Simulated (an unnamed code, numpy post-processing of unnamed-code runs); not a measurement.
# Pisarenko plot of n-type SnSe₂ at 300 K: slope, density-of-states mass and the onset of degeneracy

SnSe₂ is a layered semiconductor studied as an n-type thermoelectric. For such a material one plots the Seebeck coefficient against the logarithm of the carrier density, the Pisarenko plot, to see whether a single band with a fixed mass describes a doping series. Here the series is itself computed. Four dopings give a line and a mass, which are then used to predict |S| at two heavier dopings kept out of the fit.

## From the Boltzmann equation to a straight line

The Boltzmann equation in the relaxation-time approximation gives |S| as the mean energy of the carriers above the Fermi level, weighted by their share in the conductivity and divided by eT:

|S| = (k_B/e) ∫ σ(t)(t − η)(−∂f/∂t) dt / ∫ σ(t)(−∂f/∂t) dt

Here t is the energy above the band edge and η the Fermi level, both in units of k_BT, and f is the Fermi function. The sign of S, negative for electrons, is dropped. The bands are taken as rigid and the dopants as fully ionised, and phonon drag is left out.

For a parabolic band the squared velocity grows as t and the density of states as t^(1/2). With a constant relaxation time, σ(t) ∝ t^(3/2), and the time itself cancels. The masses along and across the layers enter only the prefactor of σ, so in this model S is the same in all directions. Integration by parts gives

|S| = (k_B/e)[(5/3) F_{3/2}(η)/F_{1/2}(η) − η],  F_j(η) = ∫₀^∞ t^j dt/(exp(t − η) + 1)

The carrier density is

n = N (2/√π) F_{1/2}(η),  N = 2(2π m_d k_BT/h²)^(3/2)

where m_d is the density-of-states mass of all valleys together, not the mass of one valley.

Far from degeneracy f becomes a Boltzmann factor, η = ln(n/N), and

|S| = (k_B/e)[5/2 − ln(n/N)]

The slope against ln n is −k_B/e. Any band shape would give it, because shape changes only N and the constant 5/2. The slope therefore tests for non-degeneracy, while the height of the line carries the mass.

To next order in x = n/N, η = ln x + x/√8 and the term with the ratio of integrals becomes (5/2)(1 + x/2^(5/2)). Hence

|S| = (k_B/e)[5/2 − ln x + c x],  c = 5/2^(7/2) − 1/√8

## The data and the fitted line

The values of |S| come from a Boltzmann calculation with constant relaxation time on r2SCAN bands, averaged over the diagonal of the tensor. Starting structures of one or more of the runs were taken from the Crystallography Open Database.

| quantity | symbol | value | unit | origin |
| --- | --- | --- | --- | --- |
| temperature | T | 300 | K | setting of the series |
| first withheld doping | n_1^* | 3.0×10¹⁹ | cm⁻³ | setting of the series |
| second withheld doping | n_2^* | 1.0×10²⁰ | cm⁻³ | setting of the series |
| ∣S∣ at the lightest fitted doping, 1×10¹⁷ cm⁻³ | ∣S_0∣ | 709.6 | µV/K | computed [1] |

[1] Computed: unnamed-code runs, post-processed, DFT r2SCAN, scalar-relativistic, plane waves, PAW.

Constants: k_B = 8.6173×10⁻⁵ eV/K; m_0 = 9.1094×10⁻³¹ kg; h = 6.6261×10⁻³⁴ J s; k_B = 1.3806×10⁻²³ J/K.

With X = ln(n/10¹⁸ cm⁻³), the least-squares sums are as follows.

Fitted rows, X = ln(n/10¹⁸ cm⁻³); u = X less its mean, w = |S| less its mean; the sums of the last two columns are S_xx and S_xy (computed: unnamed-code runs, post-processed, DFT r2SCAN, scalar-relativistic, plane waves, PAW):

| n (cm⁻³) | X | ∣S∣ (µV/K) | u | w | u² | u·w |
| --- | --- | --- | --- | --- | --- | --- |
| 1×10¹⁷ | −2.303 | 709.6 | −2.5777 | 221.17 | 6.645 | −570.11 |
| 1×10¹⁸ | 0.000 | 511.4 | −0.2747 | 22.97 | 0.075 | −6.31 |
| 3×10¹⁸ | 1.099 | 417.3 | 0.8243 | −71.13 | 0.679 | −58.63 |
| 1×10¹⁹ | 2.303 | 315.4 | 2.0283 | −173.03 | 4.114 | −350.96 |
| sum | 1.099 | 1953.7 |  |  | 11.513 | −986.01 |
| mean | 0.2747 | 488.43 |  |  |  |  |

The slope is

b = S_xy/S_xx = −986.01/11.513 = −85.64 µV/K

and the intercept, which is |S| on the line at 10¹⁸ cm⁻³, is

a = 488.43 + 85.64 × 0.2747 = 511.96 µV/K

Residuals of the line, |S| less (intercept + slope × X) (arithmetic):

| X | ∣S∣ | line | residual |
| --- | --- | --- | --- |
| −2.303 | 709.6 | 709.19 | 0.41 |
| 0.000 | 511.4 | 511.96 | −0.56 |
| 1.099 | 417.3 | 417.84 | −0.54 |
| 2.303 | 315.4 | 314.73 | 0.67 |

Summing the squared residuals, dividing by 4 − 2 = 2 and taking the root gives a scatter of s = 0.78 µV/K. The residuals are positive at both ends and negative between them, as expected for a curve that bends upwards.

## The mass

The unit of the plot is

k_B/e = 8.6173×10⁻⁵ V/K = 86.17 µV/K

We take N from the lightest row, where the limiting law holds best, rather than from the intercept, which carries some of the curvature:

N = 10¹⁷ × exp(709.6/86.17 − 2.5) = 3.09×10¹⁹ cm⁻³

Solving the definition of N for the mass, with 1 cm⁻³ = 10⁶ m⁻³ and 2πk_BT = 2.602×10⁻²⁰ J, gives

m_d = (3.09×10²⁵/2)^(2/3) × (6.6261×10⁻³⁴)² / (2.602×10⁻²⁰ × 9.1094×10⁻³¹) = 1.15 m₀

The same recipe applied to each fitted row gives:

Mass that the same recipe gives from each fitted row (a rise at the heaviest rows holds the degeneracy that the recipe omits) (arithmetic):

| n (cm⁻³) | m_d (m₀) |
| --- | --- |
| 1×10¹⁷ | 1.15 |
| 1×10¹⁸ | 1.15 |
| 3×10¹⁸ | 1.16 |
| 1×10¹⁹ | 1.17 |

The rise is the omitted degeneracy term. The recipe returns N multiplied by exp(c x), and so a mass too large by the fraction (2/3)c x. At 10¹⁹ cm⁻³ this is about 2 %, which accounts for the rise.

## The two withheld dopings

At n₁∗ = 3.0×10¹⁹ cm⁻³ the fitted line gives

|S₁|_line = 511.96 − 85.64 × ln 30 = 220.7 µV/K

For the corrected form, c = 0.0884 and n₁∗/N = 0.9709, so

|S₁|_corr = 86.17 × (2.5 + 0.02956 + 0.08583) = 225.4 µV/K

At n₂∗ = 1.0×10²⁰ cm⁻³ the line gives

|S₂|_line = 511.96 − 85.64 × ln 100 = 118 µV/K

and the corrected form, with x₂ = 10²⁰/(3.09×10¹⁹) = 3.24, gives

|S₂|_corr = 86.17 × (2.5 − 1.176 + 0.0884 × 3.24) = 139 µV/K

An expansion in x is doubtful at x = 3.24, so we also evaluate the full integrals. The substitution t = y² makes the integrand smooth:

F_j(η) = ∫₀^∞ 2y^(2j+1) dy/(exp(y² − η) + 1)

The trapezoidal rule with steps of 0.25, carried on until the integrand is negligible, is sufficient. Varying η until (2/√π)F_{1/2}(η) = 3.24 gives η₂ = 2.27. At this rounded value the integrals are:

Fermi integrals at that η (arithmetic):

| j | F_j(η) |
| --- | --- |
| 1/2 | 2.866 |
| 3/2 | 6.624 |

|S₂|_par = 86.17 × [(5/3) × 6.624/2.866 − 2.27] = 136 µV/K

## Where both short forms end

The computed series continues to heavier doping.

Further members of the series, neither fitted nor withheld (lighter or heavier dopings) (computed: unnamed-code runs, post-processed, DFT r2SCAN, scalar-relativistic, plane waves, PAW):

| n (cm⁻³) | ∣S∣ (µV/K) |
| --- | --- |
| 3×10²⁰ | 76.5 |
| 1×10²¹ | 33.2 |

The fitted line reaches zero near 4×10²⁰ cm⁻³, between these two rows, while the computed |S| stays finite. The corrected form fails in another way: its derivative, −1/x + c, vanishes at x = 1/c, about 11, and beyond that density it makes |S| rise with doping. Neither form should be carried into this range.

## Weighing the comparison

The reference for |S| is the full Boltzmann calculation at the withheld dopings. It shares the constant relaxation time with the model, so the comparison tests the parabolic band and the treatment of degeneracy, not the scattering in a real crystal.

| quantity | estimate | reference | unit | estimate less reference |
| --- | --- | --- | --- | --- |
| ∣S∣ at 3×10¹⁹ cm⁻³, fitted line | 220.7 | 225.9 (a) | µV/K | −5.2 (−2.3 %) |
| the same, with the degeneracy term | 225.4 | 225.9 (a) | µV/K | −0.50 (−0.2 %) |
| ∣S∣ at 1×10²⁰ cm⁻³, fitted line | 118 | 138 (a) | µV/K | −20.0 (−14.5 %) |
| the same, with the degeneracy term | 139 | 138 (a) | µV/K | +1.0 (+0.7 %) |
| the same, parabolic band with the full integrals | 136 | 138 (a) | µV/K | −2.0 (−1.4 %) |
| size of the slope: k_B/e against the fitted one | 86.17 | 85.64 (b) | µV/K | +0.53 (+0.6 %) |
| density-of-states mass, against the value from the integrated density of states at 300 K | 1.15 | 1.13 (c) | m₀ | +0.020 (+1.8 %) |

(a) Full calculation of the withheld doping, by unnamed-code runs, post-processed, DFT r2SCAN, scalar-relativistic, plane waves, PAW.

(b) The fit above.

(c) Full calculation, as in [1].

**Slope.** The fitted slope is smaller in size than k_B/e by 0.53 µV/K. The degeneracy term lifts the heaviest fitted row by about 2.5 µV/K and the lightest hardly at all. Weighted by u/S_xx, these lifts flatten the line by about 0.5 µV/K, which is essentially the whole difference.

**First withheld doping.** The line is low by 5.2 µV/K. The corrected form agrees with the reference: the remaining 0.50 µV/K corresponds to a change of less than 1 % in the mass.

**Second withheld doping.** The line is low by 20 µV/K, of which the full parabolic integrals recover 18 µV/K, so this miss is almost entirely degeneracy. The corrected form comes closer than the full integrals only because two errors partly cancel. Cutting off the series puts it 3 µV/K above the parabolic result it approximates, and that result is itself 2 µV/K below the reference. The 136 µV/K is the fair measure of the parabolic band here.

**Mass.** The mass from |S| exceeds the one from state counting by 0.02 m₀. If the state count is right, the mean transport energy is about 0.03 k_BT above the parabolic 5/2 k_BT. A conductivity that rises slightly faster than t^(3/2) would have this effect.

**One band with a fixed mass?** For |S| averaged over directions, yes: up to 10²⁰ cm⁻³ the parabolic band with degeneracy included stays within about 2 µV/K of the full calculation. The average hides a limit of the model, however. At 3×10²⁰ cm⁻³ the full calculation gives a clearly larger |S| along the layers than across them, whereas a parabolic band makes the two equal.

For measured samples the larger doubt is the constant 5/2. Acoustic-phonon scattering would make it 2, and reading such data with 5/2 would give a mass too small by nearly 30 %. Ionised impurities would make it 4, and the mass would come out too large by a factor of about 2.7. The slope would reveal neither error as long as one mechanism dominates throughout the series.

Measured cost of this study's runs, whether or not they are used above (unnamed code, SnSe2, 3 atoms, k-mesh 9×9×6), all on 4 threads of Arm Neoverse V1, shared host:

| run | level | cutoff | dense mesh | wall time |
| --- | --- | --- | --- | --- |
| relaxation of atoms | PBEsol | 420 eV | – | 12 s |
| SCF | r2SCAN | 500 eV | – | 5.6 s |
| SCF, dense-mesh levels and bands, from a saved state | r2SCAN | 500 eV | 18×18×8 | 15 s |
